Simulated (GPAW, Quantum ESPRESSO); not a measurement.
# Near-edge structure at the O K edge of RbHO (P2_1/m), part 3 of 3

Aim: the O K edge of RbHO (P2_1/m) by two routes, a Lanczos recursion (XSpectra) and a sum over empty bands (GPAW), to see which features are robust.

Quantum ESPRESSO 7.5 and GPAW 26.7.0; core-hole supercells, plane-wave PAW LDA.

So far. Step 15 (Spectrum with FCH, O atom 3 (GPAW)): Main maxima below 24 eV (height): 1.3 eV (1.88), 3.0 eV (1.75), 5.9 eV (1.60), 8.5 eV (1.14), 15.9 eV (1.06) and 23.5 eV (0.82).  Step 15 (Spectrum with FCH, O atom 3 (GPAW)): The hole costs E(hole) − E(ground) = 530.58 eV, and the lowest empty level of the hole cell on the spectrum's mesh lies at 4.00 eV, which puts the zero at 534.58 eV. With the free-atom term of -8.83 eV for this edge, the photon energy is 525.75 eV.

**16. Excitation energy, O atom 3 (GPAW)**

Changed against the first core-hole run: core hole to XCH, with the smearing that suits a partly filled band.

Input file scf.py:

```python
import numpy as np
from ase import Atoms
from ase.parallel import parprint, paropen
from gpaw import GPAW, PW, FermiDirac, Mixer, MixerDif, setup_paths
from gpaw.test import gen
setup_paths.insert(0, '.')
gen('O', name='fch1s', xcname='LDA', corehole=(1, 0, 1), write_xml=True)
from gpaw.mpi import world
world.barrier()

atoms = Atoms('Rb4O4H4',
    cell=[[-4.17235912, 4.15620205, 0],
     [-4.17235912, -4.15620205, 0],
     [2.71667724, 0, 5.77172594]],
    scaled_positions=[[0.31752772, 0.56752772, 0.71171869],
     [0.81752773, 0.06752772, 0.71171869],
     [0.18247227, 0.93247227, 0.28828131],
     [0.68247227, 0.43247228, 0.28828131],
     [0.15457447, 0.40457447, 0.23010741],
     [0.65457447, 0.90457447, 0.23010741],
     [0.34542553, 0.09542553, 0.76989259],
     [0.84542553, 0.59542553, 0.76989259],
     [0.15274961, 0.40274961, 0.07765031],
     [0.65274961, 0.90274961, 0.07765031],
     [0.34725039, 0.0972504, 0.92234969],
     [0.84725039, 0.59725039, 0.92234969]],
    pbc=True)
atoms.calc = calc = GPAW(legacy_gpaw=True, mode=PW(500, force_complex_dtype=True), xc='LDA', setups={4: 'fch1s'},
    kpts={'size': (3, 3, 3), 'gamma': True}, occupations=FermiDirac(0.04),
    charge=-1, mixer=Mixer(0.1, 5, 50), maxiter=150,
    convergence={'density': 0.0001, 'eigenstates': 1e-6}, txt='scf.txt')
energy = atoms.get_potential_energy() + calc.get_reference_energy()
ef = calc.get_fermi_level()
out = dict(energy=energy, fermi=ef, forces=atoms.get_forces().tolist())
parprint(f'all-electron energy {energy:.4f} eV, Fermi level {ef:.4f} eV')
ev = np.array([[calc.get_eigenvalues(k, s) for k in range(len(calc.get_ibz_k_points()))] for s in range(calc.get_number_of_spins())])
out['homo'], out['lumo'], out['counts'] = ev[ev < ef].max(), ev[ev > ef].min(), sorted(set((ev < ef).sum((0, 2)).tolist()))
out['filled'] = (ev[:, 0] < ef).sum(1).tolist()
import json
with paropen('out.json', 'w') as f:
    json.dump(out, f)
```

Launch:

```sh
> OMP_NUM_THREADS=1 mpirun -n 4 gpaw python scf.py
```

The total-energy difference is 535.51 eV. With the free-atom term of -8.83 eV for this edge, the photon energy is 526.68 eV.

**17. The two programs side by side**

The line shapes differ (Lorentzian half width 0.4 eV up to 4 eV, rising linearly to 1.75 eV at 25 eV (not a setting of the program: the run's 0.4 eV curve was folded afterwards with a further Lorentzian above 4 eV), against Gaussian full width 0.9 eV up to 4 eV, rising linearly to 3.5 eV at 25 eV), so both get a further Gaussian of 1.5 eV full width before they are compared; the Lorentzian tails remain.

```csv
E (eV),XSpectra,GPAW
-2.00,0.09,0.00
-1.25,0.14,0.01
-0.50,0.27,0.11
0.25,0.64,0.53
1.00,1.12,1.13
1.75,1.31,1.33
2.50,1.41,1.41
3.25,1.48,1.49
4.00,1.36,1.27
4.75,1.25,1.13
5.50,1.31,1.29
6.25,1.30,1.33
7.00,1.17,1.15
7.75,1.08,1.05
8.50,1.04,1.05
9.25,0.95,0.94
10.00,0.85,0.79
10.75,0.80,0.73
11.50,0.79,0.74
12.25,0.80,0.76
13.00,0.80,0.77
13.75,0.82,0.80
14.50,0.87,0.88
15.25,0.91,0.98
16.00,0.91,1.02
16.75,0.86,0.97
17.50,0.79,0.87
18.25,0.74,0.78
19.00,0.71,0.73
19.75,0.69,0.72
20.50,0.69,0.74
21.25,0.69,0.76
22.00,0.69,0.79
22.75,0.69,0.80
23.50,0.68,0.81
24.25,0.67,0.81
25.00,0.66,0.80
25.75,0.64,0.79
26.50,0.63,0.77
27.25,0.61,0.75
28.00,0.60,0.73
28.75,0.58,0.70
29.50,0.57,0.67
30.25,0.55,0.65
31.00,0.54,0.63
31.75,0.54,0.63
```

```csv
,XSpectra,GPAW
k mesh of the spectrum,4×4×4,4×4×4
cutoff (eV),680,500
"highest intensity below 16 eV after the common broadening, eV (height)",3.1 (1.49),3.1 (1.50)
"zero, corrected photon energy (eV)",525.6,525.7
"core time, hole field and spectrum",11 min,-
```

**18. With and without the hole**

XSpectra's curves. Both curves are counted from their own zero, so only the shift of weight within the empty states shows.

```csv
E (eV),no hole,FCH
-2.0,0.04,0.06
-1.0,0.06,0.11
0.0,0.11,0.31
1.0,0.30,1.40
2.0,0.85,0.99
3.0,1.51,1.58
4.0,1.16,1.29
5.0,1.07,1.07
6.0,1.36,1.54
7.0,1.42,1.15
8.0,1.37,1.05
9.0,1.20,1.07
10.0,0.95,0.76
11.0,0.94,0.76
12.0,0.82,0.75
13.0,0.77,0.80
14.0,0.71,0.78
15.0,0.97,1.04
16.0,1.36,1.13
17.0,1.06,0.87
18.0,0.89,0.73
19.0,0.77,0.68
20.0,0.71,0.72
21.0,0.76,0.70
22.0,0.75,0.77
23.0,0.79,0.78
24.0,0.73,0.75
25.0,0.76,0.75
26.0,0.71,0.68
27.0,0.73,0.68
28.0,0.69,0.65
29.0,0.69,0.60
30.0,0.64,0.57
31.0,0.54,0.51
32.0,0.58,0.51
```

With each curve scaled to its own mean, the area from −2 to 6 eV with the hole is 7.6 against 5.8, and the centre of weight from −1 to 20 eV moves by -0.9 eV: the hole pulls the absorber's empty states down.

**19. What came out**

* absorber and edge: O K, atom 3 of the ground-state input (counted from 1)
* surroundings: 1 H at 0.97 Å, 1 Rb at 2.78 Å, 4 Rb at 2.91 to 3.02 Å and 1 Rb at 3.31 Å (7-fold, site symmetry m)
* highest intensity below 16 eV (XSpectra, narrow line): 1.3 eV above the zero, height 1.69
* photon energy of the zero, with the added terms: 525.6 eV (raw 534.4 eV; LDA puts this hole about 4 eV below PBE, itself good to a few eV)

In words: The two programs agree closely: 7 % r.m.s. remains over the first 14 eV after a relative shift of 0.0 eV, and their photon-energy zeros differ by 0.2 eV. In XSpectra the O K edge of atom 3, with 1 H at 0.97 Å, 1 Rb at 2.78 Å, 4 Rb at 2.91 to 3.02 Å and 1 Rb at 3.31 Å (7-fold, site symmetry m), has its highest intensity of the first 16 eV at 1.3 eV above the zero, near 527 eV in photon energy (LDA puts this hole about 4 eV below PBE, itself good to a few eV), 1.7 times the mean level of the first 20 eV (Lorentzian half width 0.4 eV). In XSpectra: With each curve scaled to its own mean, the area from −2 to 6 eV with the hole is 7.6 against 5.8, and the centre of weight from −1 to 20 eV moves by -0.9 eV: the hole pulls the absorber's empty states down. In GPAW: With each curve scaled to its own mean, the area from −2 to 6 eV with the hole is 7.5 against 5.7, and the centre of weight from −1 to 20 eV moves by -0.9 eV: the hole pulls the absorber's empty states down. In XSpectra the neutral-cell energy lies +0.9 eV from the charged-cell zero, a gap made of the charged-cell error and of where the added electron settles. In GPAW the neutral-cell energy lies +0.9 eV from the charged-cell zero, a gap made of the charged-cell error and of where the added electron settles. In XSpectra, at the O K edge of atom 3 polarisation matters most near 1.3 eV, where the curves differ by 3.7 on this scale. The holes are only 5.9 Å apart, so the shape is probably not converged with cell size; no larger cell was run here. Lifetime broadening is put in by hand, and intensities beyond about 20 eV depend on it and on the partial waves; weight that the partial waves miss at high energy is lost. The structure is a computed Materials Project entry and may be a hypothetical form.

[Logs are printed without paths, hosts, clocks, repeated set-up lines and the standing remarks that a program may print on its own settings, such as how far it seeks lower states.]

[Hosts, paths, dates, database ids (printed as entryN), source tags and the programs' standing remarks are cut or masked in the printed files.]

[Lists of maxima count a maximum above −3 eV only where it reaches 4 % of the highest in the window and stands out from its surroundings by 2 % of it (1.5 % where it reaches 55 %); shoulders and weaker maxima are passed over, and of the rest the first, up to two pre-edge ones and the few strongest are named.]
